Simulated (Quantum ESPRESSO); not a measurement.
**BaO (Fm-3m): modes at Γ and the response to a field**

Which modes does BaO (Fm-3m) have at the zone centre?

Program: Quantum ESPRESSO 7.5. Level of theory: DFT LDA, scalar-relativistic, plane waves, PseudoDojo norm-conserving pseudopotentials. Results are calculated unless marked as measured.

Most raw output is cut from this account.

The database entry behind the starting cell differs from later determinations by our own check (0.1 to 0.3 % short, probably kX units), so it need not match the best structure at ambient conditions.

**1. Set-up**

Symmetry: Fm-3m, No. 225, cubic system. Conventional cell: a = 5.523 Å, b = 5.523 Å, c = 5.523 Å, α = 90.00°, β = 90.00°, γ = 90.00°. Nearest to Ba lie 6 O at 2.76 Å. O has 6 Ba at 2.76 Å nearest. Farther neighbours and most contacts between anions are not listed.

**2. A first look**

Before anything dear is run, a loose run with smearing shows whether this is a metal and how far the cell is from rest.

Input file probe.in:

```
 &control
    calculation='scf',
    prefix='x',
    outdir='./tmp',
    pseudo_dir='./pseudo',
    tprnfor=.true.,
    tstress=.true.,
    verbosity='high',
 /
 &system
    ibrav=0,
    nat=2,
    ntyp=2,
    ecutwfc=84.0,
    occupations='smearing',
    smearing='gaussian',
    degauss=0.01,
 /
 &electrons
    conv_thr=1.0d-07,
    mixing_beta=0.7,
    electron_maxstep=100,
 /
ATOMIC_SPECIES
 Ba    137.3270  Ba.upf
 O      15.9990  O.upf
CELL_PARAMETERS angstrom
     0.000000000    2.761500000    2.761500000
     2.761500000    0.000000000    2.761500000
     2.761500000    2.761500000    0.000000000
ATOMIC_POSITIONS crystal
 Ba     0.000000000   0.000000000   0.000000000
 O      0.500000000   0.500000000   0.500000000
K_POINTS automatic
 6 6 6 0 0 0
```

The run is started by

```
OMP_NUM_THREADS=1 mpirun -n 4 pw.x -nk 4 -in probe.in > probe.out
```

The job ended after 27 s (4 MPI ranks of Intel Xeon at 2.50GHz (Skylake/Cascade Lake), shared host).

Read from the output:

| Item | Value |
| --- | --- |
| volume per atom | 21.06 Å³ |
| pressure | -3.054 GPa |
| gap on the k-mesh | 1.846 eV |

A gap of 1.8 eV opens on this mesh, so the crystal is taken as an insulator; the start stands at -3.1 GPa.

**3. Relaxing the cell and atoms**

The relaxation runs at a cutoff a fifth above that of the response, since stress converges more slowly with the basis than frequencies do. Forces and stress are brought to rest with tight thresholds.

Input file relax.in:

```
 &control
    calculation='vc-relax',
    prefix='x',
    outdir='./tmp',
    pseudo_dir='./pseudo',
    tprnfor=.true.,
    tstress=.true.,
    forc_conv_thr=2.0d-05,
    etot_conv_thr=1.0d-07,
    nstep=40,
 /
 &system
    ibrav=0,
    nat=2,
    ntyp=2,
    ecutwfc=101,
    occupations='fixed',
    nbnd=10,
 /
 &electrons
    conv_thr=1.0d-11,
    mixing_beta=0.7,
    electron_maxstep=100,
 /
 &ions
 /
 &cell
    press_conv_thr=0.2,
 /
ATOMIC_SPECIES
 Ba    137.3270  Ba.upf
 O      15.9990  O.upf
CELL_PARAMETERS angstrom
     0.000000000    2.761500000    2.761500000
     2.761500000    0.000000000    2.761500000
     2.761500000    2.761500000    0.000000000
ATOMIC_POSITIONS crystal
 Ba     0.000000000   0.000000000   0.000000000
 O      0.500000000   0.500000000   0.500000000
K_POINTS automatic
 8 8 8 0 0 0
```

The run is started by

```
OMP_NUM_THREADS=1 mpirun -n 4 pw.x -nk 4 -in relax.in > relax.out
```

It took 3.3 min on 4 MPI ranks; 9 min of CPU time.

Step by step:

```
step  energy less that of the first step (eV)  largest force (eV/Å)  pressure (GPa)  volume (Å³)
   1                                   0.0000                0.0000           -3.02        42.12
   2                                  -0.0099                0.0000           -1.88        41.47
   3                                  -0.0156                0.0000            0.00        40.52
   4                                  -0.0156                0.0000            0.00        40.52
   5                                  -0.0156                0.0000            0.00        40.52
```

```
conventional cell, symmetrised  before  after  change
                         a (Å)   5.523  5.452  -1.3 %
                         b (Å)   5.523  5.452  -1.3 %
                         c (Å)   5.523  5.452  -1.3 %
              volume (Å³/atom)   21.06  20.26  -3.8 %
```

The relaxed structure:

```
CELL_PARAMETERS angstrom
0.00000 2.72606 2.72606
2.72606 0.00000 2.72606
2.72606 2.72606 0.00000
ATOMIC_POSITIONS crystal
Ba 0.00000 0.00000 0.00000
O 0.50000 0.50000 0.50000
```

The last row of the table of steps is pw.x's closing run on a basis chosen anew for the final cell, so its energy can jump.

Read from the output:

```yaml
volume_per_atom: 20.26 Å³
pressure: -0.002 GPa
gap_on_the_k_mesh: 1.698 eV
```

The volume changes by -3.8 % from the cell with which this run began.

**4. Self-consistent run for the response**

The response is built on this ground state, so it is converged far tighter than an energy would need. With a gap, occupations are fixed, which also allows the response to an electric field.

Input file scf.in:

```
 &control
    calculation='scf',
    prefix='x',
    outdir='./tmp',
    pseudo_dir='./pseudo',
    tprnfor=.true.,
    tstress=.true.,
 /
 &system
    ibrav=0,
    nat=2,
    ntyp=2,
    ecutwfc=84.0,
    occupations='fixed',
    nbnd=10,
 /
 &electrons
    conv_thr=1.0d-12,
    mixing_beta=0.7,
    electron_maxstep=100,
 /
ATOMIC_SPECIES
 Ba    137.3270  Ba.upf
 O      15.9990  O.upf
CELL_PARAMETERS angstrom
     0.000000000    2.726062677    2.726062677
     2.726062677    0.000000000    2.726062677
     2.726062677    2.726062677    0.000000000
ATOMIC_POSITIONS crystal
 Ba     0.000000000   0.000000000   0.000000000
 O      0.500000000   0.500000000   0.500000000
K_POINTS automatic
 8 8 8 0 0 0
```

The run is started by

```
OMP_NUM_THREADS=1 mpirun -n 4 pw.x -nk 4 -in scf.in > scf.out
```

Elapsed: 52 s, on 4 MPI ranks; 2.4 min of CPU time.

This step gave:

```
pressure : -0.019 GPa
```

The cell stands at -0.019 GPa, close enough for phonons.

**5. Zone-centre response**

At q = 0 one unit cell holds all displacements; symmetry groups them into irreducible representations that are solved one by one. The response to a field gives ε∞ and the Born charges, which polar modes need.

Input file ph.in:

```
phonons
 &inputph
    prefix='x',
    outdir='./tmp',
    fildyn='g.dyn',
    tr2_ph=1.0d-18,
    epsil=.true.,
 /
0.000000000000 0.000000000000 0.000000000000
```

The run is started by

```
OMP_NUM_THREADS=1 mpirun -n 4 ph.x -nk 4 -in ph.in > ph.out
```

The job ended after 7.2 min (4 MPI ranks).

This step gave:

| Item | Value |
| --- | --- |
| miss of the charge sum rule | 7.70e-4 e |
| largest acoustic frequency at the zone centre before the sum rule | -1.18 cm⁻¹ |
| highest optical zone-centre mode (no LO-TO term) | 97.68 cm⁻¹ |
| lowest optical zone-centre mode | 97.68 cm⁻¹ |
| mean high-frequency dielectric constant | 4.332 |
| largest Born charge in size (third of the trace) | 2.797 e |

Born charge (rows field, columns displacement), before the sum rule (e), principal values of the symmetric part by kind of site:

```
atom  atoms with these values    low  middle   high   mean
 Ba1                        1   2.80    2.80   2.80   2.80
  O2                        1  -2.80   -2.80  -2.80  -2.80
```

In full for Ba1:

```
2.80 0.00 0.00
0.00 2.80 0.00
0.00 0.00 2.80
```

High-frequency dielectric tensor:

```
4.33 0.00 0.00
0.00 4.33 0.00
0.00 0.00 4.33
```

The acoustic modes at Γ come out as far as 1.2 cm⁻¹ from zero, where they should vanish, a small numerical error; the Born charges miss their sum rule by 7.7e-4 e, which is good.

**6. Zone-centre analysis**

A rigid shift of the crystal must cost nothing, but grids and finite bases break this; the acoustic sum rule is imposed before the matrix is diagonalised again. With Born charges the intensities follow, and the static dielectric tensor.

Input file dynmat.in:

```
 &input
    fildyn='g.dyn',
    asr='simple',
    fileig='dynmat.eig',
    lperm=.true.,
 /
```

The run is started by

```
dynmat.x -in dynmat.in > dynmat.out
```

The job ended after 1.1 s (1 thread).

Read from the output:

```yaml
highest_optical_zone_centre_mode_no_lo_to_term: 97.75 cm⁻¹
lowest_optical_zone_centre_mode: 97.75 cm⁻¹
mean_static_dielectric_constant: 73.73
```

Unit eigenvectors of the mass-weighted matrix after the sum rule; no LO-TO term. Modes at Γ, with each element's share of the kinetic energy:

```
mode  frequency (cm⁻¹)  symmetry  Ba %  O %
   1               0.0  acoustic    90   10
   2               0.0  acoustic    90   10
   3               0.0  acoustic    90   10
   4              97.8       T1u    10   90
   5              97.8       T1u    10   90
   6              97.8       T1u    10   90
```

Displacements in mode 4 (97.8 cm⁻¹), the largest set to 1:
```
Ba1 -0.07 -0.12  0.00
O2   0.58  1.00  0.00
```

Degenerate modes summed, no LO-TO term. Infrared lines, with heights relative to the strongest:

```
position (cm⁻¹)  lines merged  label  IR intensity, relative
             98             3    T1u                     100
```

Static dielectric tensor (ions relaxed, fixed cell):

```
73.73  0.00  0.00
 0.00 73.73  0.00
 0.00  0.00 73.73
```

The rule moves no optical mode by more than 0.1 cm⁻¹.

**7. The LO-TO splitting (1 0 0)**

A longitudinal polar mode sets up a macroscopic field that stiffens it; the term hangs on the direction from which q goes to zero.

Input file dynmat.in:

```
 &input
    fildyn='g.dyn',
    asr='simple',
    fileig='dynmat.eig',
    q(1)=1.0,
    q(2)=0.0,
    q(3)=0.0,
 /
```

The run is started by

```
dynmat.x -in dynmat.in > dynmat.out
```

The job ended after 0.97 s (1 thread).

Numbers from this step:

```yaml
highest_mode_moved_by_the_lo_to_term: 403.2 cm⁻¹
```

Zone-centre frequencies as printed; negative means imaginary. Modes:

```
mode  frequency (cm⁻¹)
   1                 0
   2                 0
   3                 0
   4             97.75
   5             97.75
   6             403.2
```

The field moves one mode, from 98 to 403 cm⁻¹; the others stay.

**8. Summary of results**

- space group after relaxation: Fm-3m
- volume per atom: 20.3 Å³
- gap on the k-mesh: 1.70 eV
- highest optical zone-centre mode (no LO-TO term): 97.8 cm⁻¹
- highest mode moved by the LO-TO term: 403.2 cm⁻¹
- mean high-frequency dielectric constant: 4.33
- largest Born charge in size (third of the trace): 2.80 e
- mean static dielectric constant: 73.7
- imaginary optical modes at the zone centre (no q mesh in this session): none

What this shows: At the LDA level the optical modes of BaO (Fm-3m) at the zone centre (no LO-TO term) lie at 98 cm⁻¹. Along the directions run, the highest mode that the macroscopic field moves lies at 403 cm⁻¹. Lattice motion raises the mean dielectric constant from 4.332 to 73.73. The Born charge of O is -2.797 e against a formal charge of -2: displacements drive charge along the bonds, a mark of mixed ionic and covalent bonding and of large LO-TO splittings. The Lyddane-Sachs-Teller relation holds: (ωLO/ωTO)² is 17.02 and ε₀/ε∞ is 17.02. Left out of this account: PBE with PseudoDojo NC, since it is gradient-corrected and no frozen-mode check or second program bears its response out; PBEsol with PseudoDojo NC, since it is gradient-corrected and no frozen-mode check or second program bears its response out. What is said of the levels holds for those shown. These are harmonic frequencies at zero temperature: anharmonic shifts and linewidths and thermal expansion are left out. Spin-orbit coupling is left out, which can matter for the heavy elements here. The published file for Ba has no f projectors, which tends to make oxide cells too large.

[Host names and launcher messages were left out of these logs when they were recorded.]

[Logs are printed without paths, hosts, clocks, repeated set-up lines and the standing remarks that a program may print on its own settings, such as how far it seeks lower states.]

[Hosts, paths, dates, database ids (printed as entryN), source tags and the programs' standing remarks are cut or masked in the printed files.]
